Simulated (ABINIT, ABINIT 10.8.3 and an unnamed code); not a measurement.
**Excitons of CdTe (F-43m) on ever denser meshes**

Aim: follow the lowest exciton of CdTe (F-43m) as the mesh is refined.

Main program and level: ABINIT 10.8.3 and the unnamed code; PBE and many-body steps on it, plane waves.

This is a report of a sequence of runs, with most program output left out.

## 1. Set-up

It takes space group F-43m (No. 216, cubic). Conventional cell: a = 6.480 Å, b = 6.480 Å, c = 6.480 Å, α = 90.00°, β = 90.00°, γ = 90.00°. Cd has 4 Te at 2.81 Å nearest. Nearest to Te lie 4 Cd at 2.81 Å. Farther neighbours and most contacts between anions are not listed.

The cell and positions come from the Crystallography Open Database and are kept as given unless a step says otherwise. Spin-orbit coupling is left out unless a step names it.

## 2. Empty states on the mesh, 4×4×4 mesh, 163 bands

This step: ABINIT 10.8.3; DFT, PBE, plane waves, norm-conserving pseudopotentials.

The sums over transitions need many empty states on a uniform mesh; this step solves for them.

File run.abi:

```
acell 3*1.0 Angstrom
rprim 
  0.000000000000 3.240000000000 3.240000000000
  3.240000000000 0.000000000000 3.240000000000
  3.240000000000 3.240000000000 0.000000000000
ntypat 2
znucl 48 52
natom 2
typat 1 2
xred 
  0.000000000000 0.000000000000 0.000000000000
  0.250000000000 0.250000000000 0.250000000000
pp_dirpath "pseudos"
pseudos "Cd.upf, Te.upf"
ecut 47
ngkpt 4 4 4
nshiftk 1
shiftk 0 0 0
kptopt 1
chksymbreak 0
iscf -2
irdden 1
istwfk *1
nband 163
nbdbuf 14
tolwfr 1e-09
nstep 60
prtvol 0
indata_prefix "in"
outdata_prefix "out"
tmpdata_prefix "tmp"
```

Run with:

```
$ OMP_NUM_THREADS=1 mpirun -n 8 abinit run.abi > log
```

Numbers from this step:

| Item | Value |
| --- | --- |
| gap | 0.7714 eV |
| k of the valence top | 0, 0, 0 |
| k of the conduction bottom | 0, 0, 0 |
| least direct gap | 0.7714 eV |
| k points computed | 8 |
| lowest point of the top converged band, above the valence top | 80.6409 eV |

On this mesh the gap is 0.771 eV.

The density comes from a self-consistent run that is not shown.

## 3. Screening, 4×4×4 mesh, 149 bands, screening to 149.7 eV

The RPA dielectric matrix is built and inverted for each q.

This step: RPA screening on PBE, plane waves, norm-conserving pseudopotentials.

Changes to run.abi since step 2:

```diff
@@ -20,10 +20,11 @@
 chksymbreak 0
-iscf -2
-irdden 1
 istwfk *1
-nband 163
-nbdbuf 14
-tolwfr 1e-09
-nstep 60
-prtvol 0
+occopt 1
+irdwfk 1
+optdriver 3
+nband 149
+ecuteps 5.5
+inclvkb 2
+awtr 1
+symchi 1
 indata_prefix "in"
```

Numbers from this step:

```
ε∞ with local fields, on this mesh, along the program's q direction : 28.47
the same without local fields                                       : 29.83
plasma frequency                                                    : 27.01 eV
plane waves in the screening matrix                                 : 283
```

Local fields lower ε∞ by 5 %.

## 4. Self-energy, 4×4×4 mesh, 149 bands, screening to 149.7 eV

The self-energy is evaluated for the states that the input lists, and the levels follow from it, in one-shot runs by the linearised quasiparticle equation.

This step: G0W0 on PBE, plane waves, norm-conserving pseudopotentials.

Changes to run.abi since step 3:

```diff
@@ -23,8 +23,15 @@
 irdwfk 1
-optdriver 3
+optdriver 4
 nband 149
+gwcalctyp 0
+ecutsigx 47
+symsigma 1
+nkptgw 1
+kptgw 
+  0.0000000000 0.0000000000 0.0000000000
+bdgw 
+  16 22
 ecuteps 5.5
-inclvkb 2
-awtr 1
-symchi 1
+irdscr 1
+ppmodel 1
 indata_prefix "in"
```

This step gave:

| Quantity | Value |
| --- | --- |
| G0W0 gap on the points computed | 1.860 eV |
| starting gap on the mesh | 0.7714 eV |
| k of the valence top | 0, 0, 0 |
| k of the conduction bottom | 0, 0, 0 |
| least direct G0W0 gap on the computed points | 1.860 eV |

The gap on the mesh goes from 0.77 eV to 1.86 eV, a correction of +1.09 eV.

The gap opens by 1.089 eV; the next steps shift the empty bands rigidly by 1.089 eV.

## 5. Excitons

Optical absorption needs the electron-hole interaction, solved here in a basis of vertical transitions on the mesh.

This step: Bethe-Salpeter equation on PBE with a scissors shift, plane waves, norm-conserving pseudopotentials.

Changes to run.abi since step 4:

```diff
@@ -23,15 +23,17 @@
 irdwfk 1
-optdriver 4
-nband 149
-gwcalctyp 0
-ecutsigx 47
-symsigma 1
-nkptgw 1
-kptgw 
-  0.0000000000 0.0000000000 0.0000000000
-bdgw 
-  16 22
-ecuteps 5.5
+optdriver 99
+bs_calctype 1
+mbpt_sciss 1.089 eV
+bs_loband 16
+nband 22
+bs_exchange_term 1
+bs_coulomb_term 11
+bs_coupling 0
+bs_algorithm 1
+bs_freq_mesh 0 8 0.05 eV
+zcut 0.15 eV
+ecuteps 4
+ecutwfn 23.5
+inclvkb 2
 irdscr 1
-ppmodel 1
 indata_prefix "in"
```

Numbers from this step:

| Quantity | Value |
| --- | --- |
| direct gap of the transition levels | 1.860 eV |
| transitions in the window | 768 |
| first strong exciton (over a fiftieth of the strongest listed) | 1.777 eV |
| lowest state | 1.777 eV |
| binding of the lowest state below the direct gap | 0.08329 eV |
| Coulomb term of one mesh cell | 0.08796 eV |

The binding is 0.95 times the screened Coulomb term of one mesh cell (0.09 eV), so it is not shown settled.

The lowest state lies at 1.777 eV, 0.083 eV under the direct gap.

Lines within 3 meV are set at the lowest of them, and the highest group, which the list may cut short, is left out. Lines of the exciton spectrum (strongest = 100):

| position (eV) | lines merged | oscillator strength, relative |
| --- | --- | --- |
| 1.777 | 3 | 100 |
| 3.344 | 1 | 21 |
| 3.353 | 2 | 38 |
| 3.406 | 1 | 0.0 |
| 3.412 | 2 | 0.2 |
| 3.433 | 2 | 0.1 |

The ε₂ has structure finer than the step of the table below, so its rows give means over 0.25 eV, whole bins alone (the curve runs from 0 to 7.95 eV). Peaks (eV: height): BSE 1.800: 54.5, 3.350: 35.3, 5.350: 20.7; no electron-hole interaction 1.850: 49.0, 3.550: 30.0, 5.450: 29.6, 6.700: 9.74; Kohn-Sham, no shift 0.750: 47.8, 2.450: 30.1, 4.350: 29.3, 5.600: 9.68.

Mean over the three Cartesian directions of q; broadening 0.15 eV; transition window only. Limits: finite bands, cutoff and mesh; exchange with frozen shells missing; no spin-orbit coupling; exciton not shown settled in the k mesh. Table of ε₂ by photon energy; means over each step:

| photon energy (eV) | BSE | no electron-hole interaction | Kohn-Sham, no shift |
| --- | --- | --- | --- |
| 0.25 | 0.261 | 0.204 | 2.99 |
| 0.50 | 0.586 | 0.452 | 12.6 |
| 0.75 | 1.08 | 0.816 | 39.5 |
| 1.00 | 2.03 | 1.47 | 17.0 |
| 1.25 | 4.46 | 2.97 | 5.01 |
| 1.50 | 14.5 | 8.14 | 2.78 |
| 1.75 | 45.0 | 32.3 | 2.66 |
| 2.00 | 20.3 | 28.5 | 4.44 |
| 2.25 | 6.12 | 7.44 | 14.4 |
| 2.50 | 3.53 | 3.44 | 26.5 |
| 2.75 | 3.60 | 2.72 | 11.8 |
| 3.00 | 7.01 | 3.59 | 4.09 |
| 3.25 | 24.3 | 9.00 | 2.78 |
| 3.50 | 22.4 | 25.8 | 3.38 |
| 3.75 | 8.38 | 17.6 | 8.02 |
| 4.00 | 3.49 | 5.61 | 17.9 |
| 4.25 | 2.66 | 3.04 | 22.4 |
| 4.50 | 3.58 | 3.00 | 22.0 |
| 4.75 | 9.69 | 5.46 | 8.49 |
| 5.00 | 18.3 | 15.5 | 3.83 |
| 5.25 | 17.9 | 19.2 | 3.42 |
| 5.50 | 14.1 | 25.9 | 6.99 |
| 5.75 | 6.43 | 12.4 | 7.53 |
| 6.00 | 3.14 | 4.72 | 7.01 |
| 6.25 | 2.70 | 3.31 | 3.84 |
| 6.50 | 5.00 | 5.14 | 5.19 |
| 6.75 | 5.59 | 8.38 | 4.62 |
| 7.00 | 5.10 | 7.20 | 2.90 |
| 7.25 | 3.33 | 4.83 | 2.26 |
| 7.50 | 4.07 | 4.23 | 2.36 |
| 7.75 | 4.66 | 5.59 | 2.49 |

## 6. Triplet (no exchange term)

Changes to run.abi since step 5:

```diff
@@ -27,4 +27,4 @@
 bs_loband 16
-nband 22
-bs_exchange_term 1
+nband 20
+bs_exchange_term 0
 bs_coulomb_term 11
@@ -32,3 +32,3 @@
 bs_algorithm 1
-bs_freq_mesh 0 8 0.05 eV
+bs_freq_mesh 0 6 0.05 eV
 zcut 0.15 eV
```

The lowest triplet lies at 1.762 eV; without spin-orbit coupling triplets are dark, so no spectrum is read.

## 7. Beyond Tamm-Dancoff

Changes to run.abi since step 6:

```diff
@@ -28,5 +28,5 @@
 nband 20
-bs_exchange_term 0
+bs_exchange_term 1
 bs_coulomb_term 11
-bs_coupling 0
+bs_coupling 1
 bs_algorithm 1
```

This step gave:

```yaml
direct_gap_of_the_transition_levels: 1.860 eV
transitions_in_the_window: 384
lowest_state: 1.78 eV
binding_of_the_lowest_state_below_the_direct_gap: 0.08000 eV
coulomb_term_of_one_mesh_cell: 0.08796 eV
```

The binding is 0.91 times the screened Coulomb term of one mesh cell (0.09 eV), so it is not shown settled.

The lowest state lies at 1.780 eV, 0.080 eV under the direct gap.

The ε₂ has structure finer than the step of the table below, so its rows give means over 0.25 eV, whole bins alone (the curve runs from 0 to 5.95 eV). Peaks (eV: height): BSE 1.800: 53.7, 3.350: 33.8, 5.350: 19.8; no electron-hole interaction 1.850: 49.0, 3.550: 29.9, 5.450: 29.1; Kohn-Sham, no shift 0.750: 47.8, 2.450: 30.1, 4.350: 28.8.

Mean over the three Cartesian directions of q; broadening 0.15 eV; transition window only. Limits: finite bands, cutoff and mesh; exchange with frozen shells missing; no spin-orbit coupling; exciton not shown settled in the k mesh. Table of ε₂ by photon energy; means over each step:

| photon energy (eV) | BSE | no electron-hole interaction | Kohn-Sham, no shift |
| --- | --- | --- | --- |
| 0.25 | 0.256 | 0.203 | 2.99 |
| 0.50 | 0.573 | 0.450 | 12.6 |
| 0.75 | 1.06 | 0.813 | 39.5 |
| 1.00 | 1.99 | 1.46 | 17.0 |
| 1.25 | 4.37 | 2.97 | 5.00 |
| 1.50 | 14.2 | 8.14 | 2.77 |
| 1.75 | 44.3 | 32.3 | 2.64 |
| 2.00 | 20.0 | 28.5 | 4.42 |
| 2.25 | 6.01 | 7.42 | 14.4 |
| 2.50 | 3.44 | 3.43 | 26.5 |
| 2.75 | 3.46 | 2.71 | 11.8 |
| 3.00 | 6.67 | 3.58 | 4.06 |
| 3.25 | 23.1 | 8.98 | 2.73 |
| 3.50 | 21.6 | 25.7 | 3.31 |
| 3.75 | 8.09 | 17.6 | 7.93 |
| 4.00 | 3.33 | 5.57 | 17.7 |
| 4.25 | 2.52 | 2.99 | 22.1 |
| 4.50 | 3.37 | 2.94 | 20.8 |
| 4.75 | 9.11 | 5.38 | 7.24 |
| 5.00 | 17.3 | 15.4 | 3.25 |
| 5.25 | 17.1 | 18.9 | 2.53 |
| 5.50 | 12.8 | 25.1 | 4.04 |
| 5.75 | 5.22 | 10.8 | 4.33 |

## 8. Dielectric constant by perturbation theory

This step: unnamed code; DFT, PBE, linear response to an electric field, plane waves, PAW.

The response to a uniform field gives ε∞, a yardstick for the screening that GW builds on its mesh.

File input.yaml:

```yaml
crystal:
  lattice:
    - [0.0, 3.24, 3.24]
    - [3.24, 0.0, 3.24]
    - [3.24, 3.24, 0.0]
  atoms:
    - { symbol: Cd, position: [0.0, 0.0, 0.0] }
    - { symbol: Te, position: [0.25, 0.25, 0.25] }
kpoints:
  mp_grid: { grid: [6, 6, 6] }
hamiltonian:
  xc: pbe
scf:
  occupations: { method: fixed }
dielectric: {}
```

Run with:

```
$ dft run input.yaml --threads 8 --pin off --max-ram 14745MiB --backend cpu --events-out ev --progress --plain --runs-dir out
```

Elapsed: 8.3 s, on 8 threads; peak memory 0.59 GiB.

The field response gives a mean ε∞ of 8.67, which the model screening below takes as its input.

## 9. Model screening

This step: ABINIT 10.8.3; Bethe-Salpeter equation on PBE with a scissors shift, plane waves, norm-conserving pseudopotentials.

Changes to run.abi since step 7:

```diff
@@ -27,8 +27,8 @@
 bs_loband 16
-nband 20
+nband 22
 bs_exchange_term 1
-bs_coulomb_term 11
-bs_coupling 1
-bs_algorithm 1
-bs_freq_mesh 0 6 0.05 eV
+bs_coulomb_term 21
+bs_coupling 0
+bs_algorithm 2
+bs_freq_mesh 0 8 0.05 eV
 zcut 0.15 eV
@@ -37,3 +37,6 @@
 inclvkb 2
-irdscr 1
+mdf_epsinf 8.67
+irdden 1
+bs_haydock_niter 300
+bs_haydock_tol -0.02 0
 indata_prefix "in"
```

Run with:

```
$ OMP_NUM_THREADS=1 mpirun -n 8 abinit run.abi > log
```

Numbers from this step:

```yaml
direct_gap_of_the_transition_levels: 1.860 eV
transitions_in_the_window: 768
coulomb_term_of_one_mesh_cell: 0.2889 eV
```

## 10. Empty states on the mesh, 6×6×6 mesh, 32 bands

This step: DFT, PBE, plane waves, norm-conserving pseudopotentials.

File run.abi:

```
acell 3*1.0 Angstrom
rprim 
  0.000000000000 3.240000000000 3.240000000000
  3.240000000000 0.000000000000 3.240000000000
  3.240000000000 3.240000000000 0.000000000000
ntypat 2
znucl 48 52
natom 2
typat 1 2
xred 
  0.000000000000 0.000000000000 0.000000000000
  0.250000000000 0.250000000000 0.250000000000
pp_dirpath "pseudos"
pseudos "Cd.upf, Te.upf"
ecut 47
ngkpt 6 6 6
nshiftk 1
shiftk 0.11 0.21 0.31
kptopt 3
chksymbreak 0
iscf -2
irdden 1
istwfk *1
nband 32
nbdbuf 4
tolwfr 1e-09
nstep 60
prtvol 0
indata_prefix "in"
outdata_prefix "out"
tmpdata_prefix "tmp"
```

Numbers from this step:

| Property | Result |
| --- | --- |
| gap | 1.035 eV |
| k of the valence top | 0.0183, 0.035, 0.0517 |
| k of the conduction bottom | 0.0183, 0.035, 0.0517 |
| least direct gap | 1.035 eV |
| k points computed | 216 |
| lowest point of the top converged band, above the valence top | 10.54 eV |

On this mesh the gap is 1.035 eV.

## 11. Denser, shifted k mesh (6×6×6)

This step: Bethe-Salpeter equation on PBE with a scissors shift, plane waves, norm-conserving pseudopotentials.

Changes to run.abi since step 10:

```diff
@@ -20,10 +20,23 @@
 chksymbreak 0
-iscf -2
+istwfk *1
+occopt 1
+irdwfk 1
+optdriver 99
+bs_calctype 1
+mbpt_sciss 1.089 eV
+bs_loband 16
+nband 22
+bs_exchange_term 1
+bs_coulomb_term 21
+bs_coupling 0
+bs_algorithm 2
+bs_freq_mesh 0 8 0.05 eV
+zcut 0.15 eV
+ecuteps 3
+ecutwfn 23.5
+inclvkb 2
+mdf_epsinf 8.67
 irdden 1
-istwfk *1
-nband 32
-nbdbuf 4
-tolwfr 1e-09
-nstep 60
-prtvol 0
+bs_haydock_niter 300
+bs_haydock_tol -0.02 0
 indata_prefix "in"
```

This step gave:

```
direct gap of the transition levels : 2.124 eV
transitions in the window           : 2592
Coulomb term of one mesh cell       : 0.1926 eV
```

## 12. Empty states on the mesh, 8×8×8 mesh, 32 bands

This step: DFT, PBE, plane waves, norm-conserving pseudopotentials.

File run.abi:

```
acell 3*1.0 Angstrom
rprim 
  0.000000000000 3.240000000000 3.240000000000
  3.240000000000 0.000000000000 3.240000000000
  3.240000000000 3.240000000000 0.000000000000
ntypat 2
znucl 48 52
natom 2
typat 1 2
xred 
  0.000000000000 0.000000000000 0.000000000000
  0.250000000000 0.250000000000 0.250000000000
pp_dirpath "pseudos"
pseudos "Cd.upf, Te.upf"
ecut 47
ngkpt 8 8 8
nshiftk 1
shiftk 0.11 0.21 0.31
kptopt 3
chksymbreak 0
iscf -2
irdden 1
istwfk *1
nband 32
nbdbuf 4
tolwfr 1e-09
nstep 60
prtvol 0
indata_prefix "in"
outdata_prefix "out"
tmpdata_prefix "tmp"
```

This step gave:

```yaml
gap: 0.9350 eV
k_of_the_valence_top: 0.0138, 0.0263, 0.0388
k_of_the_conduction_bottom: 0.0138, 0.0263, 0.0388
least_direct_gap: 0.9350 eV
k_points_computed: 512
lowest_point_of_the_top_converged_band_above_the_valence_top: 10.40 eV
```

On this mesh the gap is 0.935 eV.

(Continued in part 2 of 2.)

[Paths, hosts, dates, memory and timing lines, banners, echoed tables and standing remarks are left out of the program output.]

[Logs are printed without paths, hosts, clocks, repeated set-up lines and the standing remarks that a program may print on its own settings, such as how far it seeks lower states.]

[Runs of the session that timed out or met a known fault of the program may be left out.]

[Hosts, paths, dates, database ids (printed as entryN), source tags and the programs' standing remarks are cut or masked in the printed files.]

[G0W0 gaps are taken among the corrected bands and points alone; a level outside them can change the order at an edge.]

[Where the unnamed code stands beside ABINIT at settings called matched, ABINIT's density can come from a denser mesh and the files from another edition; pairs whose starting gaps differed by over 0.03 eV were left out, so agreement reads better than it is.]
